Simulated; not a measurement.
# How C (Diamond, Fd-3m) expands on warming, part 3 of 4

Aim: the lattice, expansion, heat capacity and bulk modulus of C (Diamond) as it warms.

What experiment has found for this phase:
- volume expansion coefficient 3.5 1e-6/K and bulk modulus 442 GPa near room temperature (given in “High-Throughput Prediction of Finite-Temperature Properties using the Quasi-Harmonic Approximation”, 2016, arXiv:1603.06924)

DFT LDA, scalar-relativistic, plane waves, PAW (the session's first sound run).

So far, isothermal bulk modulus at 298 K (GPa): step 6 (the quasi-harmonic study, functional LDA, q-mesh 3×3×3) 456.

### Step 7. Phonons on strained cells, q-mesh 6×6×6

The study relaxes the crystal at several strains, solves the phonons on some of them and minimises the free energy at each temperature (static energy, vibrations, the electrons in a metal, and PV under a set pressure); the q-mesh sets how far the force constants reach.

File input.yaml:

```yaml
crystal:
  lattice:
    - [0.0, 1.7658688076, 1.7658688076]
    - [1.7658688076, 0.0, 1.7658688076]
    - [1.7658688076, 1.7658688076, 0.0]
  atoms:
    - { symbol: C, position: [0.0, 0.0, 0.0] }
    - { symbol: C, position: [0.25, 0.25, 0.25] }
kpoints:
  mp_grid: { grid: [12, 12, 12] }
hamiltonian:
  xc: lda
scf:
  occupations: { method: fixed }
  lower_state_search: "off"
output:
  eigenvalues: true
phonons:
  method: dfpt
  qmesh: [6, 6, 6]
  temperatures: { t_max: 1200.0, t_step: 50 }
  thermal_expansion: {}
```

The run is started by

```sh
$ dft run input.yaml --threads 8 --pin off --max-ram 16384MiB --backend cpu --events-out ev --progress --plain --runs-dir out
```

Numbers of over 12 decimals in the logs are rounded to 6 here.

The program printed:

```text
[...]
Crystal: 2 atoms, lattice volume = 11.013 Å³
Basis set: ecut = 487.2 eV, 283 PW (Γ), exchange–correlation on 36×36×36 points (8 copies of the dense FFT grid, shifted against one another)
Bands: 8, of which v1, the nominal top of the filled ones, is band 4 counted from 1 (3 counted from 0)
Symmetry: 48 space group operations
[...]
k-points: 72 of 1728
[...]
SCF iter   1: F=—  HF=-485.994416 eV  |F-HF|=—  |Δ(HF+E_count)|=         —  Δρ=7.97e-3  dr2=2.44e-3  ethr=1.77e-3  ⟨swp⟩=3.9  Hψ=3438  notcnv=0  defer=112
[...]
SCF iter   6: F=-485.993599 eV  HF=-485.993599 eV  |F-HF|=0.00e0  |Δ(HF+E_count)|=   2.07e-9  Δρ=6.13e-7  dr2=7.06e-12  ethr=1.00e-12  ⟨swp⟩=5.8  Hψ=3540  notcnv=0
SCF 1 converged in 6 iterations: F = -485.993599 eV  dr2 = 7.06e-12
[...]
relax step   1: F+E_penalty+E_count = -485.99359877 eV  Δ(F+E_penalty+E_count) = +0.000e0 eV  max|allowed force component| = 3.701e-17 eV/Å  Δτ_max = 0.0000 Å  (6 SCF iters, accepted)
SCF converged after 6 iterations
Free energy (F): -485.993599 eV
[...]
Internal energy: -485.993599 eV  (E = F + TS)
E sigma→0 (E₀):  -485.993599 eV
Fermi energy:    13.595752 eV
[...]
--- Stress (GPa, compression-positive) ---
        0.073755      -0.000000      -0.000000
        0.000000       0.073755      -0.000000
       -0.000000      -0.000000       0.073755
  P = ⅓ Tr σ = 0.0738 GPa (0.738 kbar)
--- Band table (eV; the first three rows and the last of 72) ---
[...]
── thermal expansion: 3 new cells, 3 in all ──
thermal expansion: relaxation of cell 2
thermal expansion: relaxation of cell 3
── thermal expansion: 2 new cells, 5 in all ──
thermal expansion: relaxation of cell 4
thermal expansion: phonons of cell 4
thermal expansion: relaxation of cell 5
thermal expansion: phonons of cell 5
── thermal expansion: 5 new cells, 10 in all ──
thermal expansion: relaxation of cell 6
thermal expansion: relaxation of cell 7
thermal expansion: relaxation of cell 8
thermal expansion: relaxation of cell 9
thermal expansion: relaxation of cell 10
thermal expansion: phonons of cell 6
thermal expansion: phonons of cell 7
--- Relaxed structure (1 steps of the walk, 1 accepted, 0 SCFs on fresh bases) ---
  F+E_penalty+E_count = -485.99359877 eV   max|allowed force component| = 3.701e-17 eV/Å
  atoms:
    - { symbol: C, position: [0.0, 0.0, 0.0] }
    - { symbol: C, position: [0.250000, 0.250000, 0.250000] }
--- Thermal expansion: 10 cells in 3 rounds, 0 GPa ---
  no lower state was looked for at cell 4: scf.lower_state_search: off
  without vibrations: a 2.49744, b 2.49744, c 2.49744 Å, V 11.0147 Å³, B 467.55 GPa
  at 0 K: a 2.50675, b 2.50675, c 2.50675 Å, V 11.1383 Å³, B 456.27 GPa
  zero-point expansion: a +0.373, b +0.373, c +0.373, V +1.123 %
[...]
0.00    2.50675    2.50675    2.50675    11.1383 |    0.00    0.00    0.00    0.00 |    0.83 |     0.000     0.000 |   456.27   456.27
   150.00    2.50677    2.50677    2.50677    11.1385 |    0.14    0.14    0.14    0.42 |    1.57 |     1.994     1.994 |   456.22   456.24
   298.15    2.50696    2.50696    2.50696    11.1411 |    1.03    1.03    1.03    3.10 |       - |    12.336    12.327 |   455.51   455.83
   400.00    2.50733    2.50733    2.50733    11.1460 |    1.85    1.85    1.85    5.56 |    4.34 |    20.539    20.501 |   454.33   455.17
   550.00    2.50822    2.50822    2.50822    11.1579 |    2.85    2.85    2.85    8.54 |    6.01 |    29.902    29.780 |   451.87   453.72
   700.00    2.50943    2.50943    2.50943    11.1741 |    3.52    3.52    3.52   10.57 |    7.37 |    36.024    35.788 |   448.94   451.90
   850.00    2.51085    2.51085    2.51085    11.1930 |    3.97    3.97    3.97   11.92 |    8.45 |    39.997    39.634 |   445.75   449.84
  1000.00    2.51241    2.51241    2.51241    11.2139 |    4.29    4.29    4.29   12.86 |    9.31 |    42.664    42.170 |   442.43   447.62
  1150.00    2.51407    2.51407    2.51407    11.2361 |    4.52    4.52    4.52   13.55 |   10.02 |    44.530    43.903 |   439.02   445.29
  1200.00    2.51464    2.51464    2.51464    11.2438 |    4.58    4.58    4.58   13.74 |   10.22 |    45.029    44.358 |   437.87   444.50
[...]
vibrations' free energy: its fit passes through its cells
  the electrons' free energy at temperature is not in it: every band gap is over 1.24 eV
  free energies summed between the sampled wave vectors
[...]
the FFT grids of the static calculations differ: 18 × 18 × 18, 20 × 20 × 20
  band gaps on the cells' k-points are 4.098 to 4.280 eV
```

The job ended after 2.1 min (8 threads of Arm Neoverse V2, shared host; peak memory 0.74 GiB).

Numbers from this step:

* volume expansion coefficient at 298 K: 3.099 1e-6/K
* C_P at 298 K: 6.168 J/mol-atom/K
* entropy at 298 K: 2.375 J/mol-atom/K
* isothermal bulk modulus at 298 K: 455.5 GPa
* Grüneisen parameter at 298 K: 0.7683
* volume at 298 K: 5.571 Å³/atom
* principal linear expansion coefficients at 298 K: 1.033, 1.033, 1.033 1e-6/K

Strained cells of the study; zero-point energy where phonons were solved; the pressures are stresses at a fixed cutoff and can carry an offset from the finite basis. Expansion cells, by row:

| cell | \|a\| (Å) | \|b\| (Å) | \|c\| (Å) | V (Å³/atom) | E - E_lowest (meV/atom) | pressure, compression positive (GPa) | gap (eV) | zero-point energy (meV/atom) |
| --- | --- | --- | --- | --- | --- | --- | --- | --- |
| 1 | 2.497 | 2.497 | 2.497 | 5.506 | 0.003 | -0.028 | 4.205 | - |
| 2 | 2.517 | 2.517 | 2.517 | 5.64 | 4.485 | -10.73 | 4.145 | - |
| 3 | 2.478 | 2.478 | 2.478 | 5.376 | 4.719 | 11.65 | 4.265 | - |
| 4 | 2.498 | 2.498 | 2.498 | 5.508 | 0 | -0.17 | 4.204 | 183.7 |
| 5 | 2.51 | 2.51 | 2.51 | 5.591 | 1.828 | -6.974 | 4.166 | 181.1 |
| 6 | 2.505 | 2.505 | 2.505 | 5.561 | 0.749 | -4.521 | 4.18 | 182.1 |
| 7 | 2.521 | 2.521 | 2.521 | 5.667 | 6.462 | -12.78 | 4.133 | 178.7 |
| 8 | 2.473 | 2.473 | 2.473 | 5.346 | 7.245 | 14.59 | 4.28 | - |
| 9 | 2.485 | 2.485 | 2.485 | 5.426 | 1.791 | 7.007 | 4.242 | - |
| 10 | 2.533 | 2.533 | 2.533 | 5.748 | 14.37 | -18.59 | 4.098 | - |

Quasi-harmonic; a, b, c are the run's own cell vectors. Expansion, by row:

| T (K) | a (Å) | b (Å) | c (Å) | alpha (deg) | beta (deg) | gamma (deg) | cell volume (Å³/cell) | alpha_a (1e-6/K) | alpha_b (1e-6/K) | alpha_c (1e-6/K) | alpha_V (1e-6/K) | C_P (J/mol-atom/K) | C_V (J/mol-atom/K) | S (J/mol-atom/K) | B_T (GPa) | B_S (GPa) | Grueneisen | extrapolation | fit error (1e-6/K) |
| --- | --- | --- | --- | --- | --- | --- | --- | --- | --- | --- | --- | --- | --- | --- | --- | --- | --- | --- | --- |
| 0 | 2.507 | 2.507 | 2.507 | 60 | 60 | 60 | 11.14 | 0 | 0 | 0 | 0 | 0 | 0 | 0 | 456.3 | 456.3 | - | 0 | 0 |
| 50 | 2.507 | 2.507 | 2.507 | 60 | 60 | 60 | 11.14 | 0 | 0 | 0 | 0.01 | 0.023 | 0.023 | 0.007 | 456.3 | 456.3 | 0.74 | 0 | 0 |
| 100 | 2.507 | 2.507 | 2.507 | 60 | 60 | 60 | 11.14 | 0.04 | 0.04 | 0.04 | 0.11 | 0.246 | 0.246 | 0.071 | 456.3 | 456.3 | 0.67 | 0 | 0 |
| 150 | 2.507 | 2.507 | 2.507 | 60 | 60 | 60 | 11.14 | 0.14 | 0.14 | 0.14 | 0.42 | 0.997 | 0.997 | 0.291 | 456.2 | 456.2 | 0.644 | 0 | 0 |
| 200 | 2.507 | 2.507 | 2.507 | 60 | 60 | 60 | 11.14 | 0.35 | 0.35 | 0.35 | 1.05 | 2.365 | 2.364 | 0.752 | 456.1 | 456.2 | 0.678 | 0 | 0 |
| 250 | 2.507 | 2.507 | 2.507 | 60 | 60 | 60 | 11.14 | 0.66 | 0.66 | 0.66 | 1.99 | 4.192 | 4.19 | 1.47 | 455.9 | 456 | 0.727 | 0 | 0 |
| 298.1 | 2.507 | 2.507 | 2.507 | 60 | 60 | 60 | 11.14 | 1.03 | 1.03 | 1.03 | 3.1 | 6.168 | 6.164 | 2.375 | 455.5 | 455.8 | 0.768 | 0 | 0 |
| 300 | 2.507 | 2.507 | 2.507 | 60 | 60 | 60 | 11.14 | 1.05 | 1.05 | 1.05 | 3.14 | 6.245 | 6.241 | 2.414 | 455.5 | 455.8 | 0.77 | 0 | 0 |
| 350 | 2.507 | 2.507 | 2.507 | 60 | 60 | 60 | 11.14 | 1.46 | 1.46 | 1.46 | 4.37 | 8.317 | 8.307 | 3.533 | 455 | 455.5 | 0.803 | 0 | 0 |
| 400 | 2.507 | 2.507 | 2.507 | 60 | 60 | 60 | 11.15 | 1.85 | 1.85 | 1.85 | 5.56 | 10.27 | 10.25 | 4.773 | 454.3 | 455.2 | 0.828 | 0 | 0 |
| 450 | 2.508 | 2.508 | 2.508 | 60 | 60 | 60 | 11.15 | 2.22 | 2.22 | 2.22 | 6.67 | 12.04 | 12.01 | 6.086 | 453.6 | 454.7 | 0.846 | 0 | 0.01 |
| 500 | 2.508 | 2.508 | 2.508 | 60 | 60 | 60 | 11.15 | 2.56 | 2.56 | 2.56 | 7.67 | 13.59 | 13.55 | 7.437 | 452.8 | 454.3 | 0.86 | 0 | 0.01 |
| 550 | 2.508 | 2.508 | 2.508 | 60 | 60 | 60 | 11.16 | 2.85 | 2.85 | 2.85 | 8.54 | 14.95 | 14.89 | 8.798 | 451.9 | 453.7 | 0.871 | 0 | 0.01 |
| 600 | 2.509 | 2.509 | 2.509 | 60 | 60 | 60 | 11.16 | 3.1 | 3.1 | 3.1 | 9.31 | 16.12 | 16.05 | 10.15 | 450.9 | 453.1 | 0.88 | 0 | 0.01 |
| 650 | 2.509 | 2.509 | 2.509 | 60 | 60 | 60 | 11.17 | 3.33 | 3.33 | 3.33 | 9.98 | 17.14 | 17.04 | 11.48 | 449.9 | 452.5 | 0.886 | 0 | 0.01 |
| 700 | 2.509 | 2.509 | 2.509 | 60 | 60 | 60 | 11.17 | 3.52 | 3.52 | 3.52 | 10.57 | 18.01 | 17.89 | 12.79 | 448.9 | 451.9 | 0.892 | 0 | 0 |
| 750 | 2.51 | 2.51 | 2.51 | 60 | 60 | 60 | 11.18 | 3.69 | 3.69 | 3.69 | 11.08 | 18.77 | 18.63 | 14.05 | 447.9 | 451.2 | 0.897 | 0 | 0 |
| 800 | 2.51 | 2.51 | 2.51 | 60 | 60 | 60 | 11.19 | 3.84 | 3.84 | 3.84 | 11.53 | 19.43 | 19.27 | 15.29 | 446.8 | 450.6 | 0.9 | 0 | 0 |
| 850 | 2.511 | 2.511 | 2.511 | 60 | 60 | 60 | 11.19 | 3.97 | 3.97 | 3.97 | 11.92 | 20 | 19.82 | 16.48 | 445.8 | 449.8 | 0.904 | 0 | 0 |
| 900 | 2.511 | 2.511 | 2.511 | 60 | 60 | 60 | 11.2 | 4.09 | 4.09 | 4.09 | 12.27 | 20.5 | 20.3 | 17.64 | 444.7 | 449.1 | 0.907 | 0 | 0 |
| 950 | 2.512 | 2.512 | 2.512 | 60 | 60 | 60 | 11.21 | 4.19 | 4.19 | 4.19 | 12.58 | 20.94 | 20.72 | 18.76 | 443.6 | 448.4 | 0.909 | 0 | 0.01 |
| 1000 | 2.512 | 2.512 | 2.512 | 60 | 60 | 60 | 11.21 | 4.29 | 4.29 | 4.29 | 12.86 | 21.33 | 21.09 | 19.84 | 442.4 | 447.6 | 0.911 | 0 | 0.01 |
| 1050 | 2.513 | 2.513 | 2.513 | 60 | 60 | 60 | 11.22 | 4.37 | 4.37 | 4.37 | 13.12 | 21.68 | 21.41 | 20.89 | 441.3 | 446.9 | 0.913 | 0 | 0.01 |
| 1100 | 2.514 | 2.514 | 2.514 | 60 | 60 | 60 | 11.23 | 4.45 | 4.45 | 4.45 | 13.34 | 21.99 | 21.7 | 21.91 | 440.2 | 446.1 | 0.915 | 0 | 0.02 |
| 1150 | 2.514 | 2.514 | 2.514 | 60 | 60 | 60 | 11.24 | 4.52 | 4.52 | 4.52 | 13.55 | 22.27 | 21.95 | 22.89 | 439 | 445.3 | 0.917 | 0 | 0.02 |
| 1200 | 2.515 | 2.515 | 2.515 | 60 | 60 | 60 | 11.24 | 4.58 | 4.58 | 4.58 | 13.74 | 22.52 | 22.18 | 23.85 | 437.9 | 444.5 | 0.918 | 0 | 0.02 |

Table of expansion coefficient by temperature; values in 1e-6/K:

| temperature (K) | volume | principal 1 |
| --- | --- | --- |
| 0 | 0 | 0 |
| 50 | 0.01 | 0 |
| 100 | 0.11 | 0.04 |
| 150 | 0.42 | 0.14 |
| 200 | 1.05 | 0.35 |
| 250 | 1.99 | 0.66 |
| 298 | 3.1 | 1.03 |
| 300 | 3.14 | 1.05 |
| 350 | 4.37 | 1.46 |
| 400 | 5.56 | 1.85 |
| 450 | 6.67 | 2.22 |
| 500 | 7.67 | 2.56 |
| 550 | 8.54 | 2.85 |
| 600 | 9.31 | 3.1 |
| 650 | 9.98 | 3.33 |
| 700 | 10.6 | 3.52 |
| 750 | 11.1 | 3.69 |
| 800 | 11.5 | 3.84 |
| 850 | 11.9 | 3.97 |
| 900 | 12.3 | 4.09 |
| 950 | 12.6 | 4.19 |
| 1000 | 12.9 | 4.29 |
| 1050 | 13.1 | 4.37 |
| 1100 | 13.3 | 4.45 |
| 1150 | 13.6 | 4.52 |
| 1200 | 13.7 | 4.58 |

Changing the q-mesh (3×3×3 → 6×6×6) takes the volume expansion at 298 K from 3.00 to 3.10 × 10⁻⁶/K and B_T from 456 to 456 GPa.

(Part 3 of 4 ends here.)

[Logs are printed without paths, hosts, clocks, repeated set-up lines and the standing remarks that a program may print on its own settings, such as how far it seeks lower states.]

[Hosts, paths, dates, database ids (printed as entryN), source tags and the programs' standing remarks are cut or masked in the printed files.]

[A step with changed settings may run another functional than the one named; its input shows which.]
